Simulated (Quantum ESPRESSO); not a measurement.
**CeH3: a ladder in the plane-wave cutoff**

Aim: see how far moments and order energies of CeH3 move with the plane-wave cutoff, and what each rung costs.

Method: PBE with U = 6 eV on Ce f (atomic projectors); plane waves with SSSP 1.3 efficiency PBE potentials, no spin-orbit coupling (settings of the first rung), in Quantum ESPRESSO 7.5.

## Step 1: The structure

It takes space group Fm-3m (No. 225, cubic). The conventional cell has a = 5.446 Å, b = 5.446 Å, c = 5.446 Å, α = 90.00°, β = 90.00°, γ = 90.00°. Nearest to Ce lie 14 H at 2.36 to 2.72 Å. Nearest to H lie 8 H at 2.36 Å and 6 Ce at 2.72 Å. Nearest to H lie 4 H at 2.36 Å and 4 Ce at 2.36 Å. Farther neighbours are not listed.

The cell comes from Materials Project 2023-11-01, a database of computed structures, and need not be the stable phase.

## Step 2: Rung 1, start ferro +

Contents of pw.in:

```
&CONTROL
  calculation = 'scf'
  prefix = 'pwscf'
  outdir = './tmp'
  pseudo_dir = './pseudo'
  disk_io = 'nowf'
/
&SYSTEM
  ibrav = 0
  celldm(1) = 8
  nat = 4
  ntyp = 2
  ecutwfc = 27
  ecutrho = 216
  nbnd = 15
  occupations = 'smearing'
  smearing = 'fd'
  degauss = 0.00367493
  nspin = 2
  starting_magnetization(1) = 0.0833
  starting_magnetization(2) = 0
/
&ELECTRONS
  conv_thr = 8d-09
  electron_maxstep = 150
  mixing_beta = 0.3
/
ATOMIC_SPECIES
Ce    140.1160 Ce.paw.z_12.atompaw.wentzcovitch.v1.2.upf
H       1.0080 H.pbe-rrkjus_psl.1.0.0.UPF
CELL_PARAMETERS alat
   0.0000000000000    0.6432360213872    0.6432360213872
   0.6432360213872    0.0000000000000    0.6432360213872
   0.6432360213872    0.6432360213872    0.0000000000000
ATOMIC_POSITIONS crystal
Ce      0.0000000000    0.0000000000    0.0000000000
H       0.5000000000    0.5000000000    0.5000000000
H       0.7500000000    0.7500000000    0.7500000000
H       0.2500000000    0.2500000000    0.2500000000
K_POINTS automatic
8 8 8 0 0 0
HUBBARD {atomic}
U Ce-4f 6.0000
```

On the command line:

```sh
$ OMP_NUM_THREADS=1 mpirun -n 2 pw.x -nk 2 -in pw.in > pw.out
```

Log:

```text
Program PWSCF v.7.5 starts

     file Ce.paw.z_12.atompaw.wentzcovitch.v1.2.upf: wavefunction(s)  6S 0P 5D 0D 4F 0F renormalized
     Message from routine setup:
     using ibrav=0 with symmetry is DISCOURAGED, use correct ibrav instead

     K-points division:     npool     =       2
     Subspace diagonalization in iterative solution of the eigenvalue problem:

     bravais-lattice index     =            0
     lattice parameter (alat)  =       8.0000  a.u.
     unit-cell volume          =     272.5279 (a.u.)^3
     number of atoms/cell      =            4
     number of atomic types    =            2
     number of electrons       =        15.00
     number of Kohn-Sham states=           15
     kinetic-energy cutoff     =      27.0000  Ry
     charge density cutoff     =     216.0000  Ry
     scf convergence threshold =      8.0E-09
     mixing beta               =       0.3000
     number of iterations used =            8  plain     mixing
     Exchange-correlation= PBE
                           (   1   4   3   4   0   0   0)
     Hubbard projectors: atomic
     Hubbard parameters of DFT+U (Dudarev formulation) in eV:
     U(Ce-4f) =  6.0000

     Internal variables: lda_plus_u =T, lda_plus_u_kind = 0

     Internal variables: orbital_resolved =F, hub_pot_fix =F, apply_U = F

     celldm(1)=   8.000000  celldm(2)=   0.000000  celldm(3)=   0.000000
     celldm(4)=   0.000000  celldm(5)=   0.000000  celldm(6)=   0.000000

     crystal axes: (cart. coord. in units of alat)
               a(1) = (   0.000000   0.643236   0.643236 )
               a(2) = (   0.643236   0.000000   0.643236 )
               a(3) = (   0.643236   0.643236   0.000000 )

     reciprocal axes: (cart. coord. in units 2 pi/alat)
               b(1) = ( -0.777320  0.777320  0.777320 )
               b(2) = (  0.777320 -0.777320  0.777320 )
               b(3) = (  0.777320  0.777320 -0.777320 )

     PseudoPot. # 1 for Ce read from file:
     Ce.paw.z_12.atompaw.wentzcovitch.v1.2.upf
     Pseudo is Projector augmented-wave + core cor, Zval = 12.0

     PseudoPot. # 2 for H  read from file:
     H.pbe-rrkjus_psl.1.0.0.UPF
     Pseudo is Ultrasoft, Zval =  1.0

     atomic species   valence    mass     pseudopotential
     Ce               12.00   140.11600     Ce( 1.00)
     H                 1.00     1.00800     H ( 1.00)

     Starting magnetic structure
     atomic species   magnetization
     Ce              0.083
     H               0.000

     48 Sym. Ops., with inversion, found

   Cartesian axes

     site n.     atom                  positions (alat units)
         1        Ce     tau(   1) = (   0.0000000   0.0000000   0.0000000  )
         2        H      tau(   2) = (   0.6432360   0.6432360   0.6432360  )
         3        H      tau(   3) = (   0.9648540   0.9648540   0.9648540  )
         4        H      tau(   4) = (   0.3216180   0.3216180   0.3216180  )

     number of k points=    29  Fermi-Dirac smearing, width (Ry)=  0.0037
                       cart. coord. in units 2pi/alat
        k(    1) = (   0.0000000   0.0000000   0.0000000), wk =   0.0019531
        k(    2) = (   0.0971650   0.0971650  -0.0971650), wk =   0.0156250
        k(    3) = (   0.1943299   0.1943299  -0.1943299), wk =   0.0156250
        k(    4) = (   0.2914949   0.2914949  -0.2914949), wk =   0.0156250
        k(    5) = (  -0.3886598  -0.3886598   0.3886598), wk =   0.0078125
        [... 24 further k-points ...]

     Dense  grid:    14553 G-vectors     FFT dimensions: (  36,  36,  36)

     Smooth grid:     5065 G-vectors     FFT dimensions: (  25,  25,  25)

     Check: negative core charge=   -0.000002
     Generating pointlists ...
     new r_m :   0.2298 (alat units)  1.8383 (a.u.) for type    1
     new r_m :   0.2298 (alat units)  1.8383 (a.u.) for type    2

     Initial potential from superposition of free atoms

     starting charge      14.9930, renormalised to      15.0000

     STARTING HUBBARD OCCUPATIONS:

     =================== HUBBARD OCCUPATIONS ===================
     ------------------------ ATOM    1 ------------------------
     Tr[ns(  1)] (up, down, total) =   1.00000  0.00000  1.00000
     Atomic magnetic moment for atom   1 =   1.00000
     [... lines left out ...]
     Number of occupied Hubbard levels =    1.0000

     Atomic wfc used for Hubbard projectors are NOT orthogonalized

     Starting wfcs are   35 randomized atomic wfcs
     Checking if some PAW data can be deallocated...

     Self-consistent Calculation

     iteration #  1     ecut=    27.00 Ry     beta= 0.30
     Davidson diagonalization with overlap
     ethr =  1.00E-02,  avg # of iterations =  2.0

     =================== HUBBARD OCCUPATIONS ===================
     ------------------------ ATOM    1 ------------------------
     Tr[ns(  1)] (up, down, total) =   0.15634  0.07945  0.23579
     Atomic magnetic moment for atom   1 =   0.07689
     [... lines left out ...]
     Number of occupied Hubbard levels =    0.2358

     total energy              =    -485.35316438 Ry
     estimated scf accuracy    <       0.60719548 Ry

     total magnetization       =     0.37 Bohr mag/cell
     absolute magnetization    =     0.40 Bohr mag/cell

     iteration #  2     ecut=    27.00 Ry     beta= 0.30
     Davidson diagonalization with overlap
     ethr =  4.05E-03,  avg # of iterations =  1.5

     total energy              =    -485.44223104 Ry
     estimated scf accuracy    <       0.19525021 Ry

     total magnetization       =     1.03 Bohr mag/cell
     absolute magnetization    =     1.07 Bohr mag/cell

     [... further iterations left out ...]

     iteration # 22     ecut=    27.00 Ry     beta= 0.30
     Davidson diagonalization with overlap
     ethr =  6.01E-10,  avg # of iterations =  5.0

     negative rho (up, down):  0.000E+00 4.143E-03

     total energy              =    -485.60542414 Ry
     estimated scf accuracy    <       0.00000037 Ry

     total magnetization       =     1.00 Bohr mag/cell
     absolute magnetization    =     1.09 Bohr mag/cell

     iteration # 23     ecut=    27.00 Ry     beta= 0.30
     Davidson diagonalization with overlap
     ethr =  6.01E-10,  avg # of iterations =  3.6

     negative rho (up, down):  0.000E+00 4.141E-03

     Magnetic moment per site  (integrated on atomic sphere of radius R)
     atom   1 (R=0.230)  charge=  7.2376  magn=  0.9341
     atom   2 (R=0.230)  charge=  1.2476  magn= -0.0080
     atom   3 (R=0.230)  charge=  1.4630  magn= -0.0000
     atom   4 (R=0.230)  charge=  1.4630  magn= -0.0000

     End of self-consistent calculation

     =================== HUBBARD OCCUPATIONS ===================
     ------------------------ ATOM    1 ------------------------
     Tr[ns(  1)] (up, down, total) =   1.08709  0.08340  1.17049
     Atomic magnetic moment for atom   1 =   1.00368
     [... lines left out ...]
     Number of occupied Hubbard levels =    1.1705

     [... lines left out ...]
     the Fermi energy is    11.6649 ev

!    total energy              =    -485.60542423 Ry
     estimated scf accuracy    <          3.0E-09 Ry
     smearing contrib. (-TS)   =      -0.00021267 Ry
     internal energy E=F+TS    =    -485.60521155 Ry

     The total energy is F=E-TS. E is the sum of the following terms:
     one-electron contribution =      -2.64129921 Ry
     hartree contribution      =      10.16310446 Ry
     xc contribution           =     -15.97174925 Ry
     ewald contribution        =     -72.29154870 Ry
     Hubbard energy            =       0.02470105 Ry
     one-center paw contrib.   =    -404.88841990 Ry

     total magnetization       =     1.00 Bohr mag/cell
     absolute magnetization    =     1.09 Bohr mag/cell

     convergence has been achieved in  23 iterations

=------------------------------------------------------------------------------=
   JOB DONE.
=------------------------------------------------------------------------------=
```

Run time: 60 s. Hardware: 2 MPI ranks of Arm Neoverse V1, shared host; peak memory 0.26 GiB.

Spin moment in the atom's sphere by atom:

```csv
atom,spin moment in the atom's sphere (μB)
Ce1,0.934
H2,-0.008
H3,0.000
H4,0.000
```

This step gave:

```yaml
magnetization: 1.004 μB
final_state: ferromagnetic
```

## Step 3: Rung 2, start ferro +

pw.in, as its differences from that of step 2:

```diff
@@ -12,4 +12,4 @@
   ntyp = 2
-  ecutwfc = 27
-  ecutrho = 216
+  ecutwfc = 36
+  ecutrho = 288
   nbnd = 15
```

Log:

```text
     [... lines left out ...]
Program PWSCF v.7.5 starts
     [... lines left out ...]
     number of atoms/cell      =            4
     [... lines left out ...]
     number of electrons       =        15.00
     number of Kohn-Sham states=           15
     kinetic-energy cutoff     =      36.0000  Ry
     charge density cutoff     =     288.0000  Ry
     scf convergence threshold =      8.0E-09
     [... lines left out ...]
     48 Sym. Ops., with inversion, found
     [... lines left out ...]
     number of k points=    29  Fermi-Dirac smearing, width (Ry)=  0.0037
     [... lines left out ...]
     iteration # 28     ecut=    36.00 Ry     beta= 0.30
     [... lines left out ...]
     Magnetic moment per site  (integrated on atomic sphere of radius R)
     atom   1 (R=0.230)  charge=  7.2381  magn=  0.9344
     atom   2 (R=0.230)  charge=  1.2491  magn= -0.0081
     atom   3 (R=0.230)  charge=  1.4642  magn=  0.0001
     atom   4 (R=0.230)  charge=  1.4642  magn=  0.0001
     [... lines left out ...]
     Tr[ns(  1)] (up, down, total) =   1.05668  0.08392  1.14060
     [... lines left out ...]
     the Fermi energy is    11.6583 ev
!    total energy              =    -485.60743699 Ry
     estimated scf accuracy    <          1.7E-10 Ry
     smearing contrib. (-TS)   =      -0.00020827 Ry
     [... lines left out ...]
     total magnetization       =     1.00 Bohr mag/cell
     absolute magnetization    =     1.09 Bohr mag/cell
     convergence has been achieved in  28 iterations
```

The job ended after 85 s (2 MPI ranks; peak memory 0.35 GiB; 2.8 min of CPU time).

Spin moment in the atom's sphere by atom:

```csv
atom,spin moment in the atom's sphere (μB)
Ce1,0.934
H2,-0.008
H3,0.000
H4,0.000
```

This step gave:

```yaml
magnetization: 1.003 μB
final_state: ferromagnetic
```

## Step 4: Rung 3, start ferro +

pw.in, as its differences from that of step 3:

```diff
@@ -12,4 +12,4 @@
   ntyp = 2
-  ecutwfc = 36
-  ecutrho = 288
+  ecutwfc = 48
+  ecutrho = 384
   nbnd = 15
```

Log:

```text
     [... lines left out ...]
Program PWSCF v.7.5 starts
     [... lines left out ...]
     number of atoms/cell      =            4
     [... lines left out ...]
     number of electrons       =        15.00
     number of Kohn-Sham states=           15
     kinetic-energy cutoff     =      48.0000  Ry
     charge density cutoff     =     384.0000  Ry
     scf convergence threshold =      8.0E-09
     [... lines left out ...]
     48 Sym. Ops., with inversion, found
     [... lines left out ...]
     number of k points=    29  Fermi-Dirac smearing, width (Ry)=  0.0037
     [... lines left out ...]
     iteration # 24     ecut=    48.00 Ry     beta= 0.30
     [... lines left out ...]
     Magnetic moment per site  (integrated on atomic sphere of radius R)
     atom   1 (R=0.230)  charge=  7.2364  magn=  0.9343
     atom   2 (R=0.230)  charge=  1.2488  magn= -0.0079
     atom   3 (R=0.230)  charge=  1.4637  magn=  0.0002
     atom   4 (R=0.230)  charge=  1.4637  magn=  0.0002
     [... lines left out ...]
     Tr[ns(  1)] (up, down, total) =   1.05659  0.08391  1.14050
     [... lines left out ...]
     the Fermi energy is    11.6563 ev
!    total energy              =    -485.60983170 Ry
     estimated scf accuracy    <          7.0E-09 Ry
     smearing contrib. (-TS)   =      -0.00020711 Ry
     [... lines left out ...]
     total magnetization       =     1.00 Bohr mag/cell
     absolute magnetization    =     1.09 Bohr mag/cell
     convergence has been achieved in  24 iterations
```

The job ended after 94 s (2 MPI ranks; peak memory 0.48 GiB; 3.1 min of CPU time).

This step gave:

```
magnetization  : 1.003 μB
final state    : ferromagnetic
largest moment : 0.9343 μB
```

## Step 5: Rung 4, start ferro +

pw.in, as its differences from that of step 4:

```diff
@@ -12,4 +12,4 @@
   ntyp = 2
-  ecutwfc = 48
-  ecutrho = 384
+  ecutwfc = 60
+  ecutrho = 480
   nbnd = 15
```

Log:

```text
     [... lines left out ...]
Program PWSCF v.7.5 starts
     [... lines left out ...]
     number of atoms/cell      =            4
     [... lines left out ...]
     number of electrons       =        15.00
     number of Kohn-Sham states=           15
     kinetic-energy cutoff     =      60.0000  Ry
     charge density cutoff     =     480.0000  Ry
     scf convergence threshold =      8.0E-09
     [... lines left out ...]
     48 Sym. Ops., with inversion, found
     [... lines left out ...]
     number of k points=    29  Fermi-Dirac smearing, width (Ry)=  0.0037
     [... lines left out ...]
     iteration # 28     ecut=    60.00 Ry     beta= 0.30
     [... lines left out ...]
     Magnetic moment per site  (integrated on atomic sphere of radius R)
     atom   1 (R=0.230)  charge=  7.2372  magn=  0.9342
     atom   2 (R=0.230)  charge=  1.2489  magn= -0.0080
     atom   3 (R=0.230)  charge=  1.4640  magn=  0.0001
     atom   4 (R=0.230)  charge=  1.4640  magn=  0.0001
     [... lines left out ...]
     Tr[ns(  1)] (up, down, total) =   1.05420  0.08397  1.13817
     [... lines left out ...]
     the Fermi energy is    11.6559 ev
!    total energy              =    -485.60966617 Ry
     estimated scf accuracy    <          3.4E-09 Ry
     smearing contrib. (-TS)   =      -0.00020684 Ry
     [... lines left out ...]
     total magnetization       =     1.00 Bohr mag/cell
     absolute magnetization    =     1.09 Bohr mag/cell
     convergence has been achieved in  28 iterations
```

The job ended after 2.1 min (2 MPI ranks; peak memory 0.63 GiB; 4.1 min of CPU time).

Numbers from this step:

| Item | Value |
| --- | --- |
| magnetization | 1.003 μB |
| final state | ferromagnetic |
| largest moment | 0.9342 μB |

## Step 6: Rung 5, start ferro +

pw.in, as its differences from that of step 5:

```diff
@@ -12,4 +12,4 @@
   ntyp = 2
-  ecutwfc = 60
-  ecutrho = 480
+  ecutwfc = 84
+  ecutrho = 672
   nbnd = 15
```

Log:

```text
     [... lines left out ...]
Program PWSCF v.7.5 starts
     [... lines left out ...]
     number of atoms/cell      =            4
     [... lines left out ...]
     number of electrons       =        15.00
     number of Kohn-Sham states=           15
     kinetic-energy cutoff     =      84.0000  Ry
     charge density cutoff     =     672.0000  Ry
     scf convergence threshold =      8.0E-09
     [... lines left out ...]
     48 Sym. Ops., with inversion, found
     [... lines left out ...]
     number of k points=    29  Fermi-Dirac smearing, width (Ry)=  0.0037
     [... lines left out ...]
     iteration # 37     ecut=    84.00 Ry     beta= 0.30
     [... lines left out ...]
     Magnetic moment per site  (integrated on atomic sphere of radius R)
     atom   1 (R=0.230)  charge=  7.2371  magn=  0.9342
     atom   2 (R=0.230)  charge=  1.2490  magn= -0.0081
     atom   3 (R=0.230)  charge=  1.4638  magn=  0.0001
     atom   4 (R=0.230)  charge=  1.4638  magn=  0.0001
     [... lines left out ...]
     Tr[ns(  1)] (up, down, total) =   1.05388  0.08397  1.13785
     [... lines left out ...]
     the Fermi energy is    11.6559 ev
!    total energy              =    -485.60965532 Ry
     estimated scf accuracy    <          1.7E-09 Ry
     smearing contrib. (-TS)   =      -0.00020675 Ry
     [... lines left out ...]
     total magnetization       =     1.00 Bohr mag/cell
     absolute magnetization    =     1.09 Bohr mag/cell
     convergence has been achieved in  37 iterations
```

Elapsed: 4.2 min, on 2 MPI ranks; peak memory 0.98 GiB; 8.5 min of CPU time.

Numbers from this step:

```
magnetization  : 1.003 μB
final state    : ferromagnetic
largest moment : 0.9342 μB
```

## Step 7: An input with a fault

One input was spoiled on purpose, to see how the program answers.

pw.in, as its differences from that of step 6:

```diff
@@ -9,7 +9,7 @@
   ibrav = 0
-  celldm(1) = 8
   nat = 4
   ntyp = 2
-  ecutwfc = 84
-  ecutrho = 672
+  encut = 500
+  ecutwfc = 60
+  ecutrho = 480
   nbnd = 15
@@ -24,3 +24,3 @@
   conv_thr = 8d-09
-  electron_maxstep = 150
+  electron_maxstep = 100
   mixing_beta = 0.3
@@ -30,6 +30,6 @@
 H       1.0080 H.pbe-rrkjus_psl.1.0.0.UPF
-CELL_PARAMETERS alat
-   0.0000000000000    0.6432360213872    0.6432360213872
-   0.6432360213872    0.0000000000000    0.6432360213872
-   0.6432360213872    0.6432360213872    0.0000000000000
+CELL_PARAMETERS angstrom
+   0.0000000000    2.7230867500    2.7230867500
+   2.7230867500    0.0000000000    2.7230867500
+   2.7230867500    2.7230867500    0.0000000000
 ATOMIC_POSITIONS crystal
```

Log:

```text
     [... lines left out ...]
Program PWSCF v.7.5 starts
     Error in routine  read_namelists (1):
      bad line in namelist &system: "  encut = 500" (error could be in the previous line)
 %%%%%%%%%%%%%%%%%%%%%%%%%%%%%%%%%%%%%%%%%%%%%%%%%%%%%%%%%%%%%%%%%%%%%%%%%%%%%%
     stopping ...
```

Wall time 0.53 s (2 MPI ranks); peak memory 0.05 GiB.

The input was rejected at the start.

The program's message: “read_namelists (1): bad line in namelist &system: " encut = 500" (error could be in the previous line)”

The fault put into the input: a keyword of another program.

## Step 8: Side by side

Ladder, by row:

```csv
rung,cutoff (eV),state from the first start,"moment, first (μB)",CPU time (s)
1,367,ferromagnetic,0.9341,119
2,490,ferromagnetic,0.9344,170.3
3,653,ferromagnetic,0.9343,188.1
4,816,ferromagnetic,0.9342,246.2
5,1143,ferromagnetic,0.9342,507.7
```

## Step 9: What came out

| Property | Result |
| --- | --- |
| range of the largest moment, first start | 0.934 to 0.934 μB |
| range of CPU time | 2 min to 8.5 min |
| first rung that agrees with the last (margins below) | 1 |

What this shows: From rung 1 on the states are those of the last rung, the moments stay within 0.03 μB of it; rung 1 took 23 % of its CPU time. Open 4f shells have many stationary orbital fillings, so the state need not be the lowest, and spin-only moments miss the orbital part.

[Logs and program files are shortened in this print: banners, set-up blocks, solver, clock and traceback lines can be left out without a mark of their own.]

[Logs are printed without paths, hosts, clocks, repeated set-up lines and the standing remarks that a program may print on its own settings, such as how far it seeks lower states.]

[Hosts, paths, dates, database ids (printed as entryN), source tags and the programs' standing remarks are cut or masked in the printed files.]

[Where a cell is said to come from a database of computed structures, the database is the Materials Project.]
